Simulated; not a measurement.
**H_O in MgO (Fm-3m): charge-transition levels and formation energies**

Wanted: the transition levels of a hydrogen on a lattice site in MgO (Fm-3m), from a cell of 54 host atoms with 1 O taken out and 1 H put in.

Method: place-levels on PBEsol runs: charge-transition levels and formation energies with image-charge correction and potential alignment at the atomic sites; PAW set soft_1.

The experiments to compare with:

For MgO, rocksalt (bulk crystal), “Electronic structure of alkaline earth and post-transition metal oxides” (2009, arxiv:0908.1581) quotes earlier work: band gap (literature experimental gap) 7.83 eV [Literature value based on experiment; other listed experimental values range from 7.7 to …].

### Step 1. Starting point

The cell holds 54 atoms: 27 Mg, 26 O and 1 H. Cell: a = 8.941 Å, b = 8.941 Å, c = 8.941 Å, α = 60.0°, β = 60.0°, γ = 60.0°. It derives from MgO (space group Fm-3m). Nearest the centre at fractional (0.500, 0.500, 0.500): H28 at 0.00 Å, Mg29 at 2.11 Å, Mg35 at 2.11 Å, Mg51 at 2.11 Å, Mg47 at 2.11 Å, Mg45 at 2.11 Å, Mg33 at 2.11 Å, O12 at 2.98 Å.

Structure file:

```xyz
54
Lattice="0.0000 6.3223 6.3223 6.3223 0.0000 6.3223 6.3223 6.3223 0.0000" Properties=species:S:1:pos:R:3 pbc="T T T"
Mg    0.0000    0.0000    0.0000
O     2.1074    2.1074    2.1074
Mg    2.1074    2.1074    0.0000
O     4.2149    4.2149    2.1074
Mg    4.2149    4.2149    0.0000
O     6.3223    6.3223    2.1074
Mg    2.1074    0.0000    2.1074
O     4.2149    2.1074    4.2149
Mg    4.2149    2.1074    2.1074
O     6.3223    4.2149    4.2149
Mg    6.3223    4.2149    2.1074
O     8.4297    6.3223    4.2149
Mg    4.2149    0.0000    4.2149
O     6.3223    2.1074    6.3223
Mg    6.3223    2.1074    4.2149
O     8.4297    4.2149    6.3223
Mg    8.4297    4.2149    4.2149
O    10.5372    6.3223    6.3223
Mg    0.0000    2.1074    2.1074
O     2.1074    4.2149    4.2149
Mg    2.1074    4.2149    2.1074
O     4.2149    6.3223    4.2149
Mg    4.2149    6.3223    2.1074
O     6.3223    8.4297    4.2149
Mg    2.1074    2.1074    4.2149
O     4.2149    4.2149    6.3223
Mg    4.2149    4.2149    4.2149
H     6.3223    6.3223    6.3223
Mg    6.3223    6.3223    4.2149
O     8.4297    8.4297    6.3223
Mg    4.2149    2.1074    6.3223
O     6.3223    4.2149    8.4297
Mg    6.3223    4.2149    6.3223
O     8.4297    6.3223    8.4297
Mg    8.4297    6.3223    6.3223
O    10.5372    8.4297    8.4297
Mg    0.0000    4.2149    4.2149
O     2.1074    6.3223    6.3223
Mg    2.1074    6.3223    4.2149
O     4.2149    8.4297    6.3223
Mg    4.2149    8.4297    4.2149
O     6.3223   10.5372    6.3223
Mg    2.1074    4.2149    6.3223
O     4.2149    6.3223    8.4297
Mg    4.2149    6.3223    6.3223
O     6.3223    8.4297    8.4297
Mg    6.3223    8.4297    6.3223
O     8.4297   10.5372    8.4297
Mg    4.2149    4.2149    8.4297
O     6.3223    6.3223   10.5372
Mg    6.3223    6.3223    8.4297
O     8.4297    8.4297   10.5372
Mg    8.4297    8.4297    8.4297
O    10.5372   10.5372   10.5372
```

The host's dielectric constants go in as inputs: 3.24 for the electrons alone, 10.37 with the ions, from a response run on this crystal (DFPT, PBEsol) at that run's own cell.

The cell's shortest repeat is 8.9 Å.

### Step 2. Charge states

Levels follow from differences of total energies between charge states, each relaxed by itself.

Each atom starts 0.05 Å or so off its site in a random direction: a symmetric start keeps its symmetry, and would miss off-centre moves and Jahn–Teller distortions. Forces are taken at the zone centre alone. The cell holds 1 electron more than the neutral one, with a uniform background that keeps it neutral on the whole.

The sampling was tested on the host first: at the k-points planned (1x1x1 Gamma-centred) its energy lies 0.048 eV an atom from the dense-mesh value, so the final energies take a denser sampling.

One of the inputs; charge, spin and start change from state to state.

qm1.relax_smeared/input.yaml reads:

```yaml
crystal:
  lattice:
    - [0.0, 2.10743285, 2.10743285]
    - [2.10743285, 0.0, 2.10743285]
    - [2.10743285, 2.10743285, 0.0]
  atoms:
    - { symbol: Mg, position: [0.0, 0.0, 0.0] }
    - { symbol: O, position: [0.5, 0.5, 0.5] }
  supercell: [3, 3, 3]
  defects: [{ substitution: { at: 27, symbol: H } }]
total_charge: -1
basis:
  ecutwfc: 420
  xc_grid: 2
hamiltonian:
  xc: pbesol
  pseudopotentials: { kind: paw, paw: { folder: soft_1 }, xc_functional: pbe }
kpoints:
  mp_grid: { grid: [1, 1, 1] }
scf:
  occupations: { method: fermi_dirac, width: 0.01 }
  max_iter: 100
output:
  forces: true
  charged_corrections: { epsilon: 3.24, static_epsilon: 10.37 }
relax:
  f_tol: 0.01
  max_steps: 80
  random_displacement: { amplitude: 0.05, seed: 9508 }
checkpoint:
  write: "../qm1.relax_smeared.run"
  compress: false
  write_wavefunctions: true
  write_every: 100000
```

Launch:

```bash
$ dft run input.yaml --threads 4 --pin off --max-ram 7536MiB --backend cpu --events-out ev --progress --plain --runs-dir out
```

Defect states can disperse in a cell of this size, so the energy is taken again at a 2×2×2 shifted mesh, on the relaxed structure.

The run of this state that the levels use, under PBEsol:

qm1.point/input.yaml reads:

```yaml
crystal:
  checkpoint: "../qm1.relax_smeared.run"
  host: checkpoint
total_charge: -1
basis:
  ecutwfc: 420
  xc_grid: 2
hamiltonian:
  xc: pbesol
  pseudopotentials: { kind: paw, paw: { folder: soft_1 }, xc_functional: pbe }
kpoints:
  mp_grid: { grid: [2, 2, 2], shift: [0.5, 0.5, 0.5] }
scf:
  occupations: { method: fermi_dirac, width: 0.01 }
  max_iter: 100
output:
  forces: true
  eigenvalues: true
  charged_corrections:
    epsilon: 3.24
    static_epsilon: 10.37
    defect_position: [0.5, 0.5, 0.5]
  eigenstates: { localisation: true }
  populations: true
  band_densities: [{ bands: [v1, v1] }, { bands: [c1, c1] }]
  write_density: true
  write_potential: true
  volumetric_format: npy
checkpoint:
  read: "../qm1.relax_smeared.run"
  write: "../qm1.point.run"
  compress: false
  write_wavefunctions: false
  write_every: 100000
```

Relaxations under PBEsol at the zone centre alone; times on 4 threads of Arm Neoverse V2, shared host:

| charge | moment (μB) | occupations | outcome | steps | largest displacement against the far atoms (Å) | time |
| --- | --- | --- | --- | --- | --- | --- |
| −1 | 0 | fermi-dirac | converged | 5 | 0.10 | 11 s |
| +1 | 0 | fermi-dirac | converged | 5 | 0.10 | 11 s |

Single points under PBEsol at a 2×2×2 shifted mesh; times on 4 threads of Arm Neoverse V2, shared host:

| charge | moment (μB) | occupations | outcome | time |
| --- | --- | --- | --- | --- |
| −1 | 0 | fermi-dirac | converged | 32 s |
| +1 | 0 | fermi-dirac | converged | 37 s |

Distances (Å) from H28 to the nearest atoms after relaxation with PBEsol:

| charge | moment (μB) | 1. | 2. | 3. | 4. | 5. | 6. |
| --- | --- | --- | --- | --- | --- | --- | --- |
| −1 | 0 | Mg 2.21 | Mg 2.21 | Mg 2.21 | Mg 2.21 | Mg 2.21 | Mg 2.21 |
| +1 | 0 | Mg 2.20 | Mg 2.20 | Mg 2.20 | Mg 2.20 | Mg 2.20 | Mg 2.20 |

### Step 3. place-levels, PBEsol

A charged cell interacts with its images and the background, and its potential has another zero than the host's. place-levels removes the first by a point-charge model, screened by the static dielectric constant since the ions have relaxed around the charge, and the second by comparing potentials at atoms far from the defect.

The host is a run of the defect-free crystal in the same cutoffs, grids and k-points, so that basis and sampling errors cancel in part in the differences. The host is run in a cell of 2 atoms on a matching mesh. Its band edges are searched through the zone by a band path, so the gap is smaller than, or equal to, that on the mesh. Chemical potentials are energies per atom of O (O2 molecule) and H (H2 molecule), run with the same functional and cutoff.

levels.point.yaml reads:

```yaml
host:
  run: host.point.run
states: [qm1.point.run, qp1.point.run]
geometry_from:
  qm1.point.run: qm1.relax_smeared.run
  qp1.point.run: qp1.relax_smeared.run
chemical_potentials:
  O:
    energy: -558.291301
    dataset: <sha256 of the dataset>
  H:
    energy: -15.609228
    dataset: "<sha256 of the dataset>"
epsilon: 3.24
static_epsilon: 10.37
vertical:
  - { from: qm1.point.run, to: qm1.point_neutral.run }
  - { from: qp1.point.run, to: qp1.point_neutral.run }
```

Launch:

```bash
$ dft place-levels levels.point.yaml -- --threads 4 --pin off --max-ram 7536MiB
```

Numbers of over 12 decimals in the logs are rounded to 6 here.

Log:

```text
[... repeated set-up lines and file paths are left out, and long positions are rounded to six places ...]
(+1/-1) 4.628 eV above the valence edge (+5.550 eV without the band-filling correction), in the conduction band
formation energy of charge +1: +2.582 eV with the Fermi level at the valence edge
formation energy of charge -1: +11.839 eV with the Fermi level at the valence edge
vertical -1 to 0: no energy, since no alignment is typed
  the change from vertical[0].from (qm1.point.run) to vertical[0].to (qm1.point_neutral.run): by its potential at epsilon 3.24 it stands at 0.501 0.499 0.500, with an rms radius of about 4.7 Å (2.7 2.7 2.7 Å across the planes of the cell's vectors); [...]
vertical +1 to 0: no energy, since no alignment is typed
  the change from vertical[1].from (qp1.point.run) to vertical[1].to (qp1.point_neutral.run): by its potential at epsilon 3.24 it stands at 0.499 0.501 0.501, with an rms radius of about 3.7 Å (2.1 2.1 2.1 Å across the planes of the cell's vectors); [...]
  edges by pbesol, gap 4.621 eV; the host is sampled to repeats of 17.88 Å
  the defect's cells are sampled to repeats of 17.88 Å, like sampling
  charge +1: -66311.2499 eV with its correction of +0.125 eV, at epsilon 10.37, aligned at sites: -0.1272 eV, mean over 21 atomic sites at or beyond 4.47 Å from the defect at [0.5000, 0.5000, 0.5000], with +0.000000 for the charge's moments and without [...]
  charge -1: -66284.3308 eV with its correction of +0.312 eV, at epsilon 10.37, aligned at sites: -0.0604 eV, mean over 21 atomic sites at or beyond 4.47 Å from the defect at [0.5000, 0.5000, 0.5000], with +0.000000 for the charge's moments and without [...]
  of states[1] (qp1.point.run): it parts from the run at its places by a charge that spreads by about 2.1 Å along one vector (1.3 Å or more is wide), by its potential at epsilon 3.24, taken for that of held ions (one typed too small widens it), where the cell [...]
  of states[0] (qm1.point.run): it parts from the run at its places by a charge that spreads by about 2.7 Å along one vector (1.3 Å or more is wide), by its potential at epsilon 3.24, taken for that of held ions (one typed too small widens it), where the cell [...]
  of vertical[0].from (qm1.point.run): it parts from the run at its places by a charge that spreads by about 2.7 Å along one vector (1.3 Å or more is wide), by its potential at epsilon 3.24, taken for that of held ions (one typed too small widens it), where [...]
  of vertical[0].to (qm1.point_neutral.run): its moments are held at its close (magnetization.spin_locking), by a field of 0.227 eV a Bohr magneton, and its energy and levels are of the state that this holds: a run that lets them go can end lower
  of vertical[1].from (qp1.point.run): it parts from the run at its places by a charge that spreads by about 2.1 Å along one vector (1.3 Å or more is wide), by its potential at epsilon 3.24, taken for that of held ions (one typed too small widens it), where [...]
  of vertical[1].to (qp1.point_neutral.run): its moments are held at its close (magnetization.spin_locking), by a field of 0.209 eV a Bohr magneton, and its energy and levels are of the state that this holds: a run that lets them go can end lower
```

Run time: 0.21 s. Hardware: 4 threads of Arm Neoverse V2, shared host.

Levels between the charges placed, in eV above the valence top:

|  | gap (eV) | (+1/−1) |
| --- | --- | --- |
| PBEsol | 4.62 | 4.63 |

Corrections by state:

| charge | moment (μB) | image terms and alignment (eV) | band filling (eV) | ε used | over the lowest of its charge, as the program ranks them, band filling apart (eV) |
| --- | --- | --- | --- | --- | --- |
| +1 | 0.0 | 0.125 | - | 10.37 | 0.000 |
| −1 | 0.0 | 0.312 | -1.843 | 10.37 | 0.000 |

The charged structures listed were also run neutral, and place-levels reads from each pair, by the potential or the spins, how wide the charge is by which they differ; that can be the carrier of either run.

| charge | rms radius (Å) | spread where it is widest against the cell (Å) | wide from (Å) | reading |
| --- | --- | --- | --- | --- |
| +1 | 3.7 | 2.11 | 1.26 | wide |
| −1 | 4.7 | 2.72 | 1.26 | wide |

The neutral runs of these pairs need not share the spin of the lowest neutral state, and very wide values only mean spread over the cell.

From the program's caveats on the states, each cut to its opening words:

- charge +1: it parts from the run at its places by a charge that spreads by about 2.1 Å along one vector (1.3 Å or more is wide), by its potential at epsilon 3.24, taken [...]
- charge +1, −1: its alignment with the host at atomic sites is doubtful: the cell is too small to show whether the defect's potential has decayed: take a larger one
- charge −1: it parts from the run at its places by a charge that spreads by about 2.7 Å along one vector (1.3 Å or more is wide), by its potential at epsilon 3.24, taken [...]
- charge −1: a band-filling correction moves a carrier to the host's band edge, which changes its energy by -1.843 eV
- charge −1: the host's ions (past the first shell or, of a walk that freed a part, those that it held) aren't shown at rest: they stand up to 0.036 Å off their sites, 0.80 [...]

The host's formation energy from the elements is -2.764 eV per atom; it sets how far the chemical potentials can move.

Formation energies (eV), Mg-rich (Δμ(Mg) = 0.00 eV, Δμ(O) = -5.53 eV, Δμ(H) = 0.00 eV):

| charge | Fermi level at the valence top | at the conduction bottom |
| --- | --- | --- |
| +1 | -2.95 | 1.68 |
| −1 | 6.31 | 1.69 |

Formation energies (eV), O-rich (Δμ(O) = 0.00 eV, Δμ(Mg) = -5.53 eV, Δμ(H) = 0.00 eV):

| charge | Fermi level at the valence top | at the conduction bottom |
| --- | --- | --- |
| +1 | 2.58 | 7.20 |
| −1 | 11.84 | 7.22 |

### Step 4. The same at the relaxations' own k-points

The relaxations' own energies give the levels at their sampling, for comparison.

levels.relax_mesh.yaml reads:

```yaml
host:
  run: host.relax.run
states: [qm1.relax_smeared.run, qp1.relax_smeared.run]
chemical_potentials:
  O:
    energy: -558.291301
    dataset: <sha256 of the dataset>
  H:
    energy: -15.609228
    dataset: "<sha256 of the dataset>"
```

Launch:

```bash
$ dft place-levels levels.relax_mesh.yaml -- --threads 4 --pin off --max-ram 7536MiB
```

Log:

```text
[...]
formation energy of charge +1: +2.056 eV with the Fermi level at the valence edge
formation energy of charge -1: +11.280 eV with the Fermi level at the valence edge
  edges by pbesol, gap 4.573 eV; the host is sampled to repeats of 8.94 Å
[... the lines on each state left out ...]
```

Run time: 0.06 s. Hardware: 4 threads.

Levels between neighbouring charges, in eV above the valence top:

|  | gap (eV) | (+1/−1) |
| --- | --- | --- |
| the zone centre alone | 4.57 | 4.61 |
| a 2×2×2 shifted mesh | 4.62 | 4.63 |

Going from the zone centre alone to a 2×2×2 shifted mesh moves formation energies against the elements by up to 0.56 eV; band-filling terms, which differ between samplings, are in these energies.

### Step 5. Results

```
gap of the host                                                          : 4.62 eV (PBEsol)
level (plus 1/minus 1)                                                   : 4.63 eV above the valence top, past the conduction bottom (5.55 eV above the valence top without the band-filling term)
lowest of the charges placed, just above the valence top (0.02 eV)       : +1
lowest of the charges placed, just below the conduction bottom (0.02 eV) : +1
lowest formation energy at mid-gap of the charges run, Mg-rich           : -0.64 eV
lowest formation energy at mid-gap of the charges run, O-rich            : 4.89 eV
```

Of the charges placed (−1 and +1), +1 is the lowest from 0.02 eV above the valence top to 0.02 eV below the conduction bottom, a gap of 4.62 eV. Charge 0 is missing from the list. Charges above +1 were not placed, so these runs say nothing of levels that involve them. States placed: +1 at 0 μB; −1 at 0 μB. Other spin states or structures, where not listed, weren't placed. The program finds carriers beyond a band edge of the host and adds a band-filling term at charge −1 (-1.84 eV); steps to such a charge show no bound level, and a defect level inside a band would be read the same way. H is taken at its element; compounds, which aren't counted here, bound the chemical potentials and would shift these formation energies. Going from the zone centre alone to a 2×2×2 shifted mesh moves formation energies against the elements by up to 0.56 eV; band-filling terms, which differ between samplings, are in these energies. The program doubts the alignment of potentials for at least one state, a sign that the cell is small. Limits: the images are only 8.9 Å apart; PBEsol makes the gap too small and tends to spread out bound carriers; where a gas molecule sets a chemical potential or the host's formation energy, its binding is uncorrected; force components of up to 0.63 eV/Å remain in a run at the final settings.

Computed beside measured:

```
                             quantity  measured           PBEsol
band gap (least gap of the host) (eV)      7.83  4.62 (-3.21 eV)
```

Measured values from arxiv:0908.1581 (2009).

**Verdict.** The band gap is off by -3.21 eV: a clear miss. Local and semilocal functionals usually give gaps below the measured ones. Zero-point and thermal motion shift the measured gap.

[Logs are printed without paths, hosts, clocks, repeated set-up lines and the standing remarks that a program may print on its own settings, such as how far it seeks lower states.]

[Hosts, paths, dates, database ids (printed as entryN), source tags and the programs' standing remarks are cut or masked in the printed files.]

[Where a table of states has a column of steps, it counts the stored structures, which are thinned; the runs took as many ionic steps or more.]

[A defect's name tells the site on which it was built; relaxed atoms can leave that site.]

[For some hosts the program warned that the k-mesh of the response run may be too coarse for force constants and the static dielectric constant; such warnings are not shown here.]
